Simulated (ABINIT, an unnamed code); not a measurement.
# CsH (Pm-3m): response to strain, field and displacements

Wanted: the second derivatives of the energy of CsH (Pm-3m) by strain, field and displacement.

Method: DFT LDA, scalar-relativistic, plane waves, PseudoDojo norm-conserving pseudopotentials, in ABINIT 10.8.3.

Most raw output is cut from this account.

**1. Set-up**

It takes space group Pm-3m (No. 221, cubic). The conventional cell has a = 3.636 Å, b = 3.636 Å, c = 3.636 Å, α = 90.00°, β = 90.00°, γ = 90.00°. Nearest to Cs lie 8 H at 3.15 Å. H has 8 Cs at 3.15 Å nearest. Farther neighbours are not listed.

**2. Relaxing the cell and atoms**

The harmonic expansion needs vanishing forces, and a free crystal bears no stress, so cell and atoms are brought to rest. Stress is more sensitive to the basis than forces are: the last 3 Ha under the cutoff are smoothed with ecutsm.

The starting cell comes from a relaxation made beforehand in the unnamed code (LDA, PseudoDojo NC).

Contents of relax.abi:

```
# relaxation
ionmov 2
optcell 2
dilatmx 1.08
ntime 40
tolmxf 1.0d-05
tolvrs 1.0d-14
prtwf 0
prtden 0
chksymtnons 0

# basis, mesh and filling
ecut 39.0
ecutsm 3.0
ngkpt 6 6 6
nshiftk 1
shiftk 0.0 0.0 0.0
istwfk *1
occopt 1
nband 5
nstep 100
diemac 9.0
prtebands 0
prtgsr 0
useylm 1

# cell and atoms
acell 6.871226001 6.871226001 6.871226001
rprim 
    1.0 0.0 0.0
    0.0 1.0 0.0
    0.0 0.0 1.0
ntypat 2
znucl 55 1
natom 2
typat 1 2
xred 
    0.0 0.0 0.0
    0.5 0.5 0.5
pp_dirpath "./pseudo"
pseudos "Cs.upf, H.upf"
```

The run is started by

```bash
> OMP_NUM_THREADS=1 mpirun -n 2 abinit relax.abi > relax.log
```

Little changed from the start: no atom moved by 0.005 Å and no cell edge by 0.1 %.

This step gave:

| Item | Value |
| --- | --- |
| volume per atom | 24.05 Å³ |
| pressure | 5.63e-6 GPa |

**3. Ground state**

The response is built on these wavefunctions, so the potential is converged far more tightly than an energy would need. The mesh is shifted off Γ, since shifted meshes converge sums over the zone faster. ecutsm smooths the kinetic energy at the cutoff, which the strain response needs since the basis changes with the cell.

Contents of gs.abi:

```
# ground state
tolvrs 1.0d-16
prtden 1
prtwf 1

# basis, mesh and filling
ecut 39.0
ecutsm 3.0
ngkpt 6 6 6
nshiftk 1
shiftk 0.5 0.5 0.5
istwfk *1
occopt 1
nband 5
nstep 100
diemac 9.0
prtebands 0
prtgsr 0
useylm 1

# cell and atoms
acell 6.87223453 6.87223453 6.87223453
rprim 
    1.0 0.0 0.0
    0.0 1.0 0.0
    0.0 0.0 1.0
ntypat 2
znucl 55 1
natom 2
typat 1 2
xred 
    0.0 0.0 0.0
    0.5 0.5 0.5
pp_dirpath "./pseudo"
pseudos "Cs.upf, H.upf"
```

The run is started by

```bash
> OMP_NUM_THREADS=1 mpirun -n 2 abinit gs.abi > gs.log
```

Numbers from this step:

* pressure: 5.44e-5 GPa

The cell stands at 5.4e-5 GPa, close enough for phonons.

**4. The gap at rest**

Empty bands on the ground state's density check that the gap assumed so far is there in this cell.

Contents of gap.abi:

```
# empty bands on the ground state's density
iscf -2
getden_filepath "gso_DEN"
tolwfr 1.0d-12
nbdbuf 2
prtwf 0

# basis, mesh and filling
ecut 39.0
ecutsm 3.0
ngkpt 6 6 6
nshiftk 1
shiftk 0.0 0.0 0.0
istwfk *1
occopt 1
nband 9
nstep 100
diemac 9.0
prtebands 0
prtgsr 0
useylm 1

# cell and atoms
acell 6.87223453 6.87223453 6.87223453
rprim 
    1.0 0.0 0.0
    0.0 1.0 0.0
    0.0 0.0 1.0
ntypat 2
znucl 55 1
natom 2
typat 1 2
xred 
    0.0 0.0 0.0
    0.5 0.5 0.5
pp_dirpath "./pseudo"
pseudos "Cs.upf, H.upf"
```

The run is started by

```bash
> OMP_NUM_THREADS=1 mpirun -n 2 abinit gap.abi > gap.log
```

This step gave:

```
gap on the k-mesh : 2.421 eV
```

In this cell the gap on the mesh is 2.4 eV, direct, so fixed occupations hold.

**5. Linear response at Γ**

The derivative of the wavefunctions by k comes first, since the response to a field is built on it; then the field and the displacements that symmetry doesn't supply are solved at q = 0. Strain perturbations add the elastic tensor; with an inversion centre the piezoelectric one vanishes.

It reads the wavefunctions written in step 3.

Contents of dfpt_gamma.abi:

```
ndtset 2

# common to the responses
getwfk_filepath "gso_WFK"
kptopt 2
nqpt 1
qpt 0.0 0.0 0.0
asr 0
chneut 0

# d/dk
rfelfd1 2
rfdir1 1 1 1
iscf1 -3
tolwfr1 1.0d-20

# displacements, field, strain
rfphon2 1
rfatpol2 1 2
rfdir2 1 1 1
rfelfd2 3
getddk2 1
rfstrs2 3
tolvrs2 1.0d-10
prtwf2 0

# basis, mesh and filling
ecut 39.0
ecutsm 3.0
ngkpt 6 6 6
nshiftk 1
shiftk 0.5 0.5 0.5
istwfk *1
occopt 1
nband 5
nstep 100
diemac 9.0
prtebands 0
prtgsr 0
useylm 1

# cell and atoms
acell 6.87223453 6.87223453 6.87223453
rprim 
    1.0 0.0 0.0
    0.0 1.0 0.0
    0.0 0.0 1.0
ntypat 2
znucl 55 1
natom 2
typat 1 2
xred 
    0.0 0.0 0.0
    0.5 0.5 0.5
pp_dirpath "./pseudo"
pseudos "Cs.upf, H.upf"
```

The run is started by

```bash
> OMP_NUM_THREADS=1 mpirun -n 2 abinit dfpt_gamma.abi > dfpt_gamma.log
```

Read from the output:

```
miss of the charge sum rule                                       : 4.24e-5 e
largest acoustic frequency at the zone centre before the sum rule : -0.07 cm⁻¹
highest optical zone-centre mode (no LO-TO term)                  : 417.3 cm⁻¹
lowest optical zone-centre mode                                   : 417.3 cm⁻¹
mean high-frequency dielectric constant                           : 4.200
largest Born charge in size (third of the trace)                  : 1.162 e
```

Born charge (rows field, columns displacement), before the sum rule (e), principal values of the symmetric part by kind of site:

```tsv
atom	atoms with these values	low	middle	high	mean
Cs1	1	1.16	1.16	1.16	1.16
H2	1	-1.16	-1.16	-1.16	-1.16
```

In full for H2:

```
-1.16  0.00  0.00
 0.00 -1.16  0.00
 0.00  0.00 -1.16
```

High-frequency dielectric tensor:

```
4.20 0.00 0.00
0.00 4.20 0.00
0.00 0.00 4.20
```

The acoustic modes at Γ come out as far as 0.1 cm⁻¹ from zero, where they should vanish, a small numerical error; the Born charges miss their sum rule by 4.2e-5 e, which is good.

**6. Zone-centre analysis**

anaddb reads the merged derivatives, imposes the acoustic sum rule and charge neutrality, and adds the LO-TO term along chosen directions. Relaxed-ion constants follow from the clamped ones, the internal strain and the force constants.

Contents of anaddb.abi:

```
ddb_filepath "gamma_DDB"
output_file "anaddb.abo"
outdata_prefix "anaddb"
asr 1
chneut 1
enunit 2
eivec 1
nph1l 1
qph1l 0.0 0.0 0.0 1.0
dieflag 3
nph2l 3
qph2l 
    1.0 0.0 0.0 0.0
    0.0 0.0 1.0 0.0
    1.0 1.0 1.0 0.0
elaflag 3
instrflag 1
```

Contents of mrgddb.in:

```
gamma_DDB
merged
2
dfpt_gammao_DS2_DDB
gso_DDB
```

The run is started by

```bash
> mrgddb < mrgddb.in > mrgddb.log
> OMP_NUM_THREADS=1 anaddb anaddb.abi > anaddb.log
```

Numbers from this step:

```yaml
miss_of_the_charge_sum_rule: 4.20e-5 e
mean_static_dielectric_constant: 12.12
highest_mode_moved_by_the_lo_to_term: 709 cm⁻¹
```

No LO-TO term; unit eigenvectors of the mass-weighted matrix, from anaddb's displacements. The modes at Γ (shares of kinetic energy by element, %):

```tsv
mode	frequency (cm⁻¹)	symmetry	Cs %	H %
1	0.0	acoustic	99	1
2	0.0	acoustic	99	1
3	0.0	acoustic	99	1
4	417.3	T1u	1	99
5	417.3	T1u	1	99
6	417.3	T1u	1	99
```

Displacements in mode 4 (417.3 cm⁻¹), the largest set to 1:
```
Cs1  0.00  0.00  0.01
H2   0.00  0.00 -1.00
```

Trace of the oscillator strength, degenerate modes summed. Lines of the infrared spectrum (strongest = 100):

```tsv
position (cm⁻¹)	lines merged	IR intensity, relative
417	3	100
```

Static dielectric tensor (ions relaxed, fixed cell):

```
12.12  0.00  0.00
 0.00 12.12  0.00
 0.00  0.00 12.12
```

C, clamped ions (GPa):

```
51.93  2.34  2.34  0.00  0.00  0.00
 2.34 51.93  2.34  0.00  0.00  0.00
 2.34  2.34 51.93  0.00  0.00  0.00
 0.00  0.00  0.00 10.29  0.00  0.00
 0.00  0.00  0.00  0.00 10.29  0.00
 0.00  0.00  0.00  0.00  0.00 10.29
```

C, relaxed ions (GPa):

```
51.93  2.34  2.34  0.00  0.00  0.00
 2.34 51.93  2.34  0.00  0.00  0.00
 2.34  2.34 51.93  0.00  0.00  0.00
 0.00  0.00  0.00 10.29  0.00  0.00
 0.00  0.00  0.00  0.00 10.29  0.00
 0.00  0.00  0.00  0.00  0.00 10.29
```

The rule moves no optical mode by more than 0.1 cm⁻¹.

**7. Sum rules set otherwise (asr 0)**

Without the rule the raw error of the acoustic modes shows.

Changes to anaddb.abi since step 6:

```diff
@@ -3,4 +3,4 @@
 outdata_prefix "anaddb"
-asr 1
-chneut 1
+asr 0
+chneut 0
 enunit 2
```

mrgddb.in is that of step 6.

Zone-centre frequencies as printed; negative means imaginary. Modes:

```tsv
mode	frequency (cm⁻¹)
1	-0.07
2	-0.07
3	-0.07
4	417.3
5	417.3
6	417.3
```

**8. Finite strains in the unnamed code**

Finite strains of the cell give the same constants by another road.

This step: DFT LDA, scalar-relativistic, plane waves, PseudoDojo norm-conserving pseudopotentials (unnamed code).

Contents of input.yaml:

```yaml
crystal:
  lattice:
    - [3.6366299013, 0.0, 0.0]
    - [0.0, 3.6366299013, 0.0]
    - [0.0, 0.0, 3.6366299013]
  atoms:
    - { symbol: Cs, position: [0.0, 0.0, 0.0] }
    - { symbol: H, position: [0.5, 0.5, 0.5] }
kpoints:
  mp_grid: { grid: [6, 6, 6] }
hamiltonian:
  xc: lda
  pseudopotentials: { kind: nc, accuracy: standard }
scf:
  occupations: { method: fixed }
output:
  forces: true
  stress: true
  eigenvalues: true
basis:
  ecutwfc: 1061.244
elastic:
  mode: relaxed_ion
```

The run is started by

```bash
> dft run input.yaml --threads 2 --pin off --max-ram 4096MiB --backend cpu --events-out ev --progress --plain --runs-dir out
```

Run time: 18 s. Hardware: 2 threads; peak memory 0.4 GiB.

Numbers from this step:

```yaml
pressure: 0.002343 GPa
gap_on_the_k_mesh: 2.420 eV
```

The Voigt bulk modulus by finite strains is 18.87 GPa.

**9. Side by side**

The two runs side by side. Further quantities:

```tsv
quantity	ABINIT	unnamed code
C11 (GPa)	51.93	51.98
C12 (GPa)	2.34	2.32
C13 (GPa)	2.34	2.32
C22 (GPa)	51.93	51.98
C23 (GPa)	2.34	2.32
C33 (GPa)	51.93	51.98
C44 (GPa)	10.29	10.29
C55 (GPa)	10.29	10.29
C66 (GPa)	10.29	10.29
```

**10. Outcome**

| Quantity | Value |
| --- | --- |
| space group after relaxation | Pm-3m |
| volume per atom | 24.0 Å³ |
| highest optical zone-centre mode (no LO-TO term) | 417.3 cm⁻¹ |
| highest mode moved by the LO-TO term | 709 cm⁻¹ |
| mean high-frequency dielectric constant | 4.20 |
| largest Born charge in size (third of the trace) | 1.16 e |
| mean static dielectric constant | 12.1 |
| C11, C33, C44, C12 (relaxed ions) | 51.93, 51.93, 10.29, 2.34 GPa |
| imaginary optical modes at the zone centre (no q mesh in this session) | none |

CsH (Pm-3m) has a bulk modulus of 18.87 GPa (Voigt mean, relaxed ions). With an inversion centre the piezoelectric tensor vanishes by symmetry. At the LDA level the optical modes of CsH (Pm-3m) at the zone centre (no LO-TO term) lie at 417 cm⁻¹. Along the directions run, the highest mode that the macroscopic field moves lies at 709 cm⁻¹. Lattice motion raises the mean dielectric constant from 4.200 to 12.12. Clamped and relaxed constants agree within 0.5 GPa. Strain response and finite strains agree within 0.1 % of the largest constant. The Lyddane-Sachs-Teller relation holds: (ωLO/ωTO)² is 2.89 and ε₀/ε∞ is 2.89. These are harmonic frequencies at zero temperature: anharmonic shifts and linewidths and thermal expansion are left out. Spin-orbit coupling is left out, which can matter for the heavy elements here. The structure comes from a database by way of an earlier relaxation and need not be the phase that is stable at ambient conditions.

[Host names and launcher messages were left out of these logs when they were recorded.]

[Logs are printed without paths, hosts, clocks, repeated set-up lines and the standing remarks that a program may print on its own settings, such as how far it seeks lower states.]

[Hosts, paths, dates, database ids (printed as entryN), source tags and the programs' standing remarks are cut or masked in the printed files.]
